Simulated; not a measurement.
# Optical response of CdS (Hawleyite)

What colour and refractive index does CdS (Hawleyite) have at this level of theory?

Calculated with an electronic-structure code; DFT, PBE, plane-wave PAW, default files, scalar-relativistic, independent-particle optical response without local fields.

Most raw output is cut from this account.

## (1) The starting structure

It takes space group F-43m (No. 216, cubic). Conventional cell: a = 5.833 Å, b = 5.833 Å, c = 5.833 Å, α = 90.00°, β = 90.00°, γ = 90.00°. Nearest to Cd lie 4 S at 2.53 Å. Nearest to S lie 4 Cd at 2.53 Å. Farther neighbours and most contacts between anions are not listed.

## (2) Ground state and bands

First the ground state: is it a metal or has it a gap?

This step: DFT, PBE, plane-wave PAW, default files, scalar-relativistic, ground state.

input.yaml

```yaml
crystal:
  lattice:
    - [0.0, 2.9165, 2.9165]
    - [2.9165, 0.0, 2.9165]
    - [2.9165, 2.9165, 0.0]
  atoms:
    - { symbol: Cd, position: [0.0, 0.0, 0.0] }
    - { symbol: S, position: [0.75, 0.75, 0.75] }
kpoints:
  mp_grid: { grid: [7, 7, 7] }
  band_path:
    path:
      - [[0.0, 0.0, 0.0], [0.5, 0.0, 0.5], [0.5, 0.25, 0.75], [0.375, 0.375, 0.75], [0.0, 0.0, 0.0], [0.5, 0.5, 0.5], [0.625, 0.25, 0.625], [0.5, 0.25, 0.75], [0.5, 0.5, 0.5], [0.375, 0.375, 0.75]]
      - [[0.625, 0.25, 0.625], [0.5, 0.0, 0.5]]
    npoints: 6
scf:
  occupations: { method: fermi_dirac, width: 0.05 }
  n_extra_bands: 6
hamiltonian:
  xc: pbe
  pseudopotentials: { kind: paw }
output:
  forces: true
  stress: true
  populations: true
  write_bands: true
  write_density: true
  write_potential: true
  elf: true
  volumetric_format: npy
```

On the command line:

```sh
dft run input.yaml --threads 4 --pin off --max-ram 8192MiB --backend cpu --events-out ev --progress --plain --runs-dir out
```

Wall time 1.5 s (4 threads of Arm Neoverse V2, shared host); peak memory 0.32 GiB; 3.9 s of CPU time.

This step gave:

```
free energy                  : -9157.8073 eV
Fermi energy                 : 7.517 eV
gap by band count            : 1.145 eV
electrons                    : 26
symmetry operations          : 24
pressure                     : 2.850 GPa
volume                       : 49.62 Å³
gap on the path              : 1.145 eV
least direct gap on the path : 1.145 eV
```

There is a gap, 1.15 eV on the path, so no carriers' term is needed. The cell is left with a pressure of 2.8 GPa, as it stands unrelaxed at this level.

The electronic bands at the labelled points (eV, zero at the Fermi level; v1 is the highest filled band, c1 the lowest empty one):

| point | v4 | v3 | v2 | v1 | c1 | c2 | c3 | c4 |
| --- | --- | --- | --- | --- | --- | --- | --- | --- |
| Γ | -7.85 | -0.61 | -0.61 | -0.61 | 0.54 | 5.92 | 5.92 | 5.92 |
| halfway | -7.80 | -2.92 | -1.62 | -1.62 | 2.99 | 4.21 | 7.50 | 7.50 |
| X | -7.40 | -4.55 | -2.48 | -2.48 | 2.95 | 3.75 | 8.59 | 10.16 |
| halfway | -7.31 | -4.53 | -2.68 | -2.64 | 3.65 | 4.22 | 8.05 | 8.33 |
| W | -7.22 | -4.50 | -2.87 | -2.79 | 4.82 | 4.82 | 6.62 | 7.42 |
| halfway | -7.25 | -4.52 | -3.05 | -2.41 | 4.13 | 4.85 | 7.18 | 7.84 |
| K | -7.27 | -4.54 | -3.13 | -2.13 | 3.63 | 4.84 | 7.87 | 8.40 |
| halfway | -7.79 | -3.36 | -1.97 | -1.03 | 3.00 | 5.49 | 6.14 | 6.66 |
| Γ | -7.85 | -0.61 | -0.61 | -0.61 | 0.54 | 5.92 | 5.92 | 5.92 |
| halfway | -7.84 | -3.10 | -1.00 | -1.00 | 2.17 | 5.67 | 6.42 | 6.42 |
| L | -7.47 | -5.00 | -1.36 | -1.36 | 2.41 | 6.39 | 6.39 | 6.85 |
| halfway | -7.38 | -4.78 | -2.37 | -1.66 | 3.46 | 5.34 | 7.09 | 7.10 |
| U | -7.27 | -4.54 | -3.13 | -2.13 | 3.63 | 4.84 | 7.87 | 8.40 |
| halfway | -7.25 | -4.52 | -3.05 | -2.41 | 4.13 | 4.85 | 7.18 | 7.84 |
| W | -7.22 | -4.50 | -2.87 | -2.79 | 4.82 | 4.82 | 6.62 | 7.42 |
| halfway | -7.35 | -4.71 | -2.54 | -1.82 | 3.77 | 5.20 | 6.60 | 7.74 |
| L | -7.47 | -5.00 | -1.36 | -1.36 | 2.41 | 6.39 | 6.39 | 6.85 |
| halfway | -7.38 | -4.78 | -2.37 | -1.66 | 3.46 | 5.34 | 7.09 | 7.10 |
| K | -7.27 | -4.54 | -3.13 | -2.13 | 3.63 | 4.84 | 7.87 | 8.40 |
| jump to U | -7.27 | -4.54 | -3.13 | -2.13 | 3.63 | 4.84 | 7.87 | 8.40 |
| halfway | -7.35 | -4.54 | -2.75 | -2.39 | 3.24 | 4.05 | 8.32 | 9.40 |
| X | -7.40 | -4.55 | -2.48 | -2.48 | 2.95 | 3.75 | 8.59 | 10.16 |

Electrostatic potential energy in the ac plane of a cell with a along [110], b along [-110] and c along [001] of the cube at fractional y = 0.000, with atoms of Cd and S within 0.2 Å of it. With pseudopotentials it is smooth inside the atoms' cores, unlike the true potential.

Ten even steps from '0' (-27 eV) to '9' (12 eV), each cell a mean:
```
02489999742013689998631
23689999863235799999743
67899999987667899999876
89999999999889999999998
99999999999999999999999
99999999999999999999999
99999999999999999999999
99999999999999999999999
99999899999999999899999
99997557999999986468999
99972002799999850005899
99950110699999820202899
88860000688888830003888
45774114775446862126864
12588778852123787778732
01479999741002689998620
```

Valence density in the ac plane of a cell with a along [110], b along [-110] and c along [001] of the cube at fractional y = 0.000, with atoms of Cd and S within 0.2 Å of it. It is the smooth field of the valence electrons, not physical close to the nuclei.

Ten steps, logarithmic in the rise over the least value, from '_' (0 e/Å³) to '@' (23 e/Å³), each cell a mean:
```
@@##==..________..==##@@%%**::________..::**%%
**++::__________..::++****==..__________..==**
--::..____________..::--::..______________..::
______________________________________________
______________________________________________
______________________________________________
______________________________________________
______________________________________________
________........______________..........______
______..::----::..__________..::::--::::..____
____..::--------::..________..--------::..____
____..::--::::--::..______..::----..----::..__
......----------::..........::----::----::....
==--::::--------::::--====::::----------::::==
%%**--::::::::::::--**%%##++::::::::::::::++##
@@%%==..........::++%%@@@@**--..........--**@@
```

## (3) Spectrum

The spectrum is a sum over vertical transitions between filled and empty bands at the fixed density, so many empty bands are needed.

This step: DFT, PBE, plane-wave PAW, default files, scalar-relativistic, independent-particle optical response without local fields.

input.yaml, the sections that differ from step 2:

```yaml
kpoints:
  mp_grid: { grid: [7, 7, 7] }
scf:
  occupations: { method: fixed }
output:
  optics:
    e_range: [0, 22]
    de: 0.05
    sigma: 0.1
    nscf_kmesh: { grid: [10, 10, 10] }
    bands: { spectra_wanted_up_to: 22 }
# crystal, hamiltonian: as in step 2
```

Run time: 7.5 s. Hardware: 4 threads; peak memory 0.69 GiB; 28 s of CPU time.

Read-outs, printed or worked out from the files:

| Item | Value |
| --- | --- |
| electronic dielectric constant ε∞, mean over x, y and z (by symmetry where fewer were run) | 6.508 |
| absorption onset, first axis (α over 10⁴ cm⁻¹, or the direct gap if that lies higher) | 1.186 eV |
| main peak of Im epsilon, first axis | 5.722 eV |
| centre of weight of the strongest loss peak in the window | 15.87 eV |
| photocurrent from vertical transitions in a film 500 nm thick on a perfect mirror (two passes), AM1.5G, no front reflection, all carriers collected | 40.07 mA/cm² |
| least direct gap on the mesh | 1.145 eV |
| bands summed | 41 |
| spectra valid up to | 34.26 eV |
| program's estimate of the k-sum error in Im epsilon | 0.09 % |
| electrons in the f-sum | 14.24 |

The Im ε, any direction has structure finer than the step of the table below, so its rows give means over 1 eV, whole bins alone (the curve runs from 0 to 22 eV). Peaks (eV: height): 3.9: 5.76, 5.7: 10.3, 7.0: 9.06, 7.7: 8.52.

Table of Im ε, any direction by photon energy; means over each step:

photon energy (eV), Im ε, any direction and a bar:
```
        1        0.3 
        2        1.6 ####
        3        2.3 #######
        4        4.9 ################
        5        4.8 ################
        6        8.6 ##############################
        7        7.1 #########################
        8        6.3 ######################
        9        2.6 ########
       10        1.7 #####
       11        1.7 #####
       12        1.3 ####
       13        0.9 ##
       14        1.0 ##
       15        0.8 ##
       16        0.6 #
       17        0.5 #
       18        0.4 
       19        0.5 #
       20        0.6 #
       21        0.4
```

The Re ε, any direction by photon energy:

| photon energy (eV) | Re ε, any direction |
| --- | --- |
| 0.0 | 6.51 |
| 0.5 | 6.62 |
| 1.0 | 7.14 |
| 1.5 | 7.34 |
| 2.0 | 7.06 |
| 2.5 | 7.10 |
| 3.0 | 7.44 |
| 3.5 | 8.20 |
| 4.0 | 6.17 |
| 4.5 | 5.49 |
| 5.0 | 6.23 |
| 5.5 | 8.13 |
| 6.0 | 2.94 |
| 6.5 | 0.917 |
| 7.0 | 1.64 |
| 7.5 | 0.732 |
| 8.0 | -2.94 |
| 8.5 | -2.87 |
| 9.0 | -1.92 |
| 9.5 | -1.47 |
| 10.0 | -0.670 |
| 10.5 | -0.525 |
| 11.0 | -0.230 |
| 11.5 | -0.524 |
| 12.0 | -0.480 |
| 12.5 | -0.382 |
| 13.0 | -0.168 |
| 13.5 | 0.00176 |
| 14.0 | 0.391 |
| 14.5 | -0.140 |
| 15.0 | -0.0269 |
| 15.5 | 0.159 |
| 16.0 | 0.263 |
| 16.5 | 0.196 |
| 17.0 | 0.471 |
| 17.5 | 0.350 |
| 18.0 | 0.392 |
| 18.5 | 0.614 |
| 19.0 | 0.768 |
| 19.5 | 0.663 |
| 20.0 | 0.495 |
| 20.5 | 0.566 |
| 21.0 | 0.500 |
| 21.5 | 0.576 |
| 22.0 | 0.688 |

The loss function −Im 1/ε at q → 0, any direction has structure finer than the step of the table below, so its rows give means over 0.5 eV, whole bins alone (the curve runs from 0 to 22 eV). Peaks (eV: height): 13.60: 1.33, 15.30: 1.53, 16.50: 1.72, 17.80: 1.47, 20.15: 1.06.

The loss function −Im 1/ε at q → 0, any direction by energy loss; means over each step:

energy loss (eV), loss function −Im 1/ε at q → 0, any direction and a bar:
```
      0.5       0.00 
      1.0       0.00 
      1.5       0.02 
      2.0       0.03 #
      2.5       0.03 #
      3.0       0.04 #
      3.5       0.04 #
      4.0       0.08 #
      4.5       0.09 ##
      5.0       0.07 #
      5.5       0.06 #
      6.0       0.10 ##
      6.5       0.14 ###
      7.0       0.12 ##
      7.5       0.13 ##
      8.0       0.13 ##
      8.5       0.17 ###
      9.0       0.25 #####
      9.5       0.33 ######
     10.0       0.51 ##########
     10.5       0.55 ###########
     11.0       0.59 ###########
     11.5       0.52 ##########
     12.0       0.72 ##############
     12.5       0.79 ###############
     13.0       1.06 ####################
     13.5       1.24 ########################
     14.0       0.89 #################
     14.5       0.92 ##################
     15.0       1.40 ###########################
     15.5       1.51 #############################
     16.0       1.34 ##########################
     16.5       1.56 ##############################
     17.0       1.14 ######################
     17.5       1.27 #########################
     18.0       1.28 #########################
     18.5       0.70 #############
     19.0       0.58 ###########
     19.5       0.76 ###############
     20.0       0.98 ###################
     20.5       0.96 ##################
     21.0       0.97 ###################
     21.5       0.72 ##############
```

Table of refractive index n and extinction k by photon energy:

| photon energy (eV) | n | k |
| --- | --- | --- |
| 0.0 | 2.55 | 0 |
| 0.5 | 2.57 | 0 |
| 1.0 | 2.67 | 0.00144 |
| 1.5 | 2.72 | 0.227 |
| 2.0 | 2.67 | 0.294 |
| 2.5 | 2.69 | 0.340 |
| 3.0 | 2.76 | 0.404 |
| 3.5 | 2.92 | 0.557 |
| 4.0 | 2.68 | 1.02 |
| 4.5 | 2.51 | 0.899 |
| 5.0 | 2.62 | 0.814 |
| 5.5 | 3.11 | 1.25 |
| 6.0 | 2.45 | 1.75 |
| 6.5 | 1.96 | 1.71 |
| 7.0 | 2.33 | 1.94 |
| 7.5 | 2.04 | 1.85 |
| 8.0 | 1.43 | 2.23 |
| 8.5 | 0.926 | 1.93 |
| 9.0 | 0.783 | 1.59 |
| 9.5 | 0.720 | 1.41 |
| 10.0 | 0.711 | 1.08 |
| 10.5 | 0.770 | 1.06 |
| 11.0 | 0.845 | 0.972 |
| 11.5 | 0.835 | 1.11 |
| 12.0 | 0.626 | 0.934 |
| 12.5 | 0.661 | 0.904 |
| 13.0 | 0.604 | 0.730 |
| 13.5 | 0.624 | 0.623 |
| 14.0 | 0.854 | 0.582 |
| 14.5 | 0.689 | 0.785 |
| 15.0 | 0.570 | 0.593 |
| 15.5 | 0.635 | 0.494 |
| 16.0 | 0.698 | 0.473 |
| 16.5 | 0.608 | 0.417 |
| 17.0 | 0.764 | 0.336 |
| 17.5 | 0.712 | 0.397 |
| 18.0 | 0.686 | 0.280 |
| 18.5 | 0.807 | 0.191 |
| 19.0 | 0.910 | 0.246 |
| 19.5 | 0.895 | 0.373 |
| 20.0 | 0.803 | 0.388 |
| 20.5 | 0.804 | 0.284 |
| 21.0 | 0.754 | 0.262 |
| 21.5 | 0.785 | 0.200 |
| 22.0 | 0.855 | 0.207 |

Values under 1 per cm are given as 1. Absorption coefficient, any direction against photon energy:

```
photon energy (eV)  absorption coefficient, any direction (1/cm)
             0.000                                             1
             0.500                                             1
             1.000                                           146
             1.500                                         34518
             2.000                                         59528
             2.500                                         86085
             3.000                                         1.2e5
             3.500                                         2.0e5
             4.000                                         4.1e5
             4.500                                         4.1e5
             5.000                                         4.1e5
             5.500                                         7.0e5
             6.000                                         1.1e6
             6.500                                         1.1e6
             7.000                                         1.4e6
             7.500                                         1.4e6
             8.000                                         1.8e6
             8.500                                         1.7e6
             9.000                                         1.5e6
             9.500                                         1.4e6
            10.000                                         1.1e6
            10.500                                         1.1e6
            11.000                                         1.1e6
            11.500                                         1.3e6
            12.000                                         1.1e6
            12.500                                         1.1e6
            13.000                                         9.6e5
            13.500                                         8.5e5
            14.000                                         8.3e5
            14.500                                         1.2e6
            15.000                                         9.0e5
            15.500                                         7.8e5
            16.000                                         7.7e5
            16.500                                         7.0e5
            17.000                                         5.8e5
            17.500                                         7.0e5
            18.000                                         5.1e5
            18.500                                         3.6e5
            19.000                                         4.7e5
            19.500                                         7.4e5
            20.000                                         7.9e5
            20.500                                         5.9e5
            21.000                                         5.6e5
            21.500                                         4.4e5
            22.000                                         4.6e5
```

At chosen wavelengths:

| wavelength (nm) | n | k | R (%) | 1/α |
| --- | --- | --- | --- | --- |
| 1550 | 2.61 | 0.000 | 19.9 | over 1 mm |
| 1064 | 2.76 | 0.067 | 21.9 | 1.3 µm |
| 633 | 2.68 | 0.289 | 21.3 | 174 nm |
| 405 | 2.77 | 0.415 | 23.0 | 78 nm |
| 365 | 2.87 | 0.508 | 24.7 | 57 nm |
| 308 | 2.67 | 1.013 | 26.3 | 24 nm |
| 193 | 2.05 | 1.788 | 34.4 | 8.6 nm |

Rows near the edge hang on the gap, which this functional as a rule makes too small, and phonon-assisted absorption is left out.

A polished face would reflect 21 % of daylight and look grey (CIE x = 0.310, y = 0.325 under D65).

The f-sum over the summed bands holds 14.2 of the cell's 26 electrons outside the frozen cores, 10 of which lie in bands more than 12 eV below the Fermi level, whose transitions come at higher energies. Up to 22 eV the strength has a mean oscillator energy of 6.7 eV, close to the main peak.

## (4) Static response with local fields

A static field by perturbation theory: the induced potential is included, and the Born charges come with it.

This step: DFT, PBE, plane-wave PAW, default files, scalar-relativistic, static field response by perturbation theory with local fields.

input.yaml, the sections that differ from step 3:

```yaml
dielectric: {}
# crystal, kpoints, scf, hamiltonian: as in step 3
# output: removed
```

Elapsed: 11 s, on 4 threads; peak memory 0.59 GiB.

Numbers from this step:

```
electronic dielectric constant ε∞, mean over x, y and z (by symmetry where fewer were run) : 6.151
```

ε∞ with local fields:

```
6.15 0.00 0.00
0.00 6.15 0.00
0.00 0.00 6.15
```

Diagonal elements. Born, by row:

```
atom  Z*xx (e)  Z*yy (e)  Z*zz (e)
 Cd1     2.175     2.175     2.175
  S2    -2.175    -2.175    -2.175
```

Mean Born charges are Cd +2.17 and S -2.17, against formal valences of +2 and -2. The largest lies a little above its ionic value.

## (5) Summary of results

- gap on the path: 1.15 eV
- least direct gap on the path: 1.15 eV
- electronic dielectric constant ε∞, mean over x, y and z (by symmetry where fewer were run) (independent particles): 6.51
- absorption onset, first axis (α over 10⁴ cm⁻¹, or the direct gap if that lies higher): 1.19 eV
- main peak of Im epsilon, first axis: 5.72 eV
- centre of weight of the strongest loss peak in the window, first axis: 15.9 eV
- photocurrent from vertical transitions in a film 500 nm thick on a perfect mirror (two passes), AM1.5G, no front reflection, all carriers collected: 40.1 mA/cm²
- electronic dielectric constant ε∞, mean over x, y and z (by symmetry where fewer were run) (static response with local fields): 6.15

**Reading.** At this level (PBE, independent particles) CdS has ε∞ = 6.51 (6.15 with local fields) and n = 2.61 at 1550 nm; absorption sets in near 1.2 eV, and Im ε peaks at 5.7 eV. The gap on the path is direct, 1.15 eV. The absorption coefficient passes 10⁴ cm⁻¹ at 1.19 eV, in the infrared, so it absorbs across the visible. The strongest loss structure up to 22 eV has its centre of weight at 15.9 eV; a free-electron gas of the 14.2 electrons in the f-sum would put its plasmon at 19.9 eV. Distinct maxima of Im ε, read by a parabola through the highest points, lie at 3.86 eV (5.8), 5.72 eV (10), 7.00 eV (9.1) and 7.65 eV (8.5). The f-sum over the summed bands holds 14.2 of the cell's 26 electrons outside the frozen cores, 10 of which lie in bands more than 12 eV below the Fermi level, whose transitions come at higher energies. Up to 22 eV the strength has a mean oscillator energy of 6.7 eV, close to the main peak. A polished face would reflect 21 % of daylight and look grey (CIE x = 0.310, y = 0.325 under D65). With local fields and the functional's kernel the static response is 6.15 against 6.51 for independent particles (-5 %). In the base spectrum excitons and phonon-assisted transitions are missing, and so are local fields; PBE gaps are as a rule too small, which pulls the onset down and ε∞ up. In the base run ε includes the program's bounded estimate of what the bands above those summed add.

[Logs are printed without paths, hosts, clocks, repeated set-up lines and the standing remarks that a program may print on its own settings, such as how far it seeks lower states.]

[Hosts, paths, dates, database ids (printed as entryN), source tags and the programs' standing remarks are cut or masked in the printed files.]
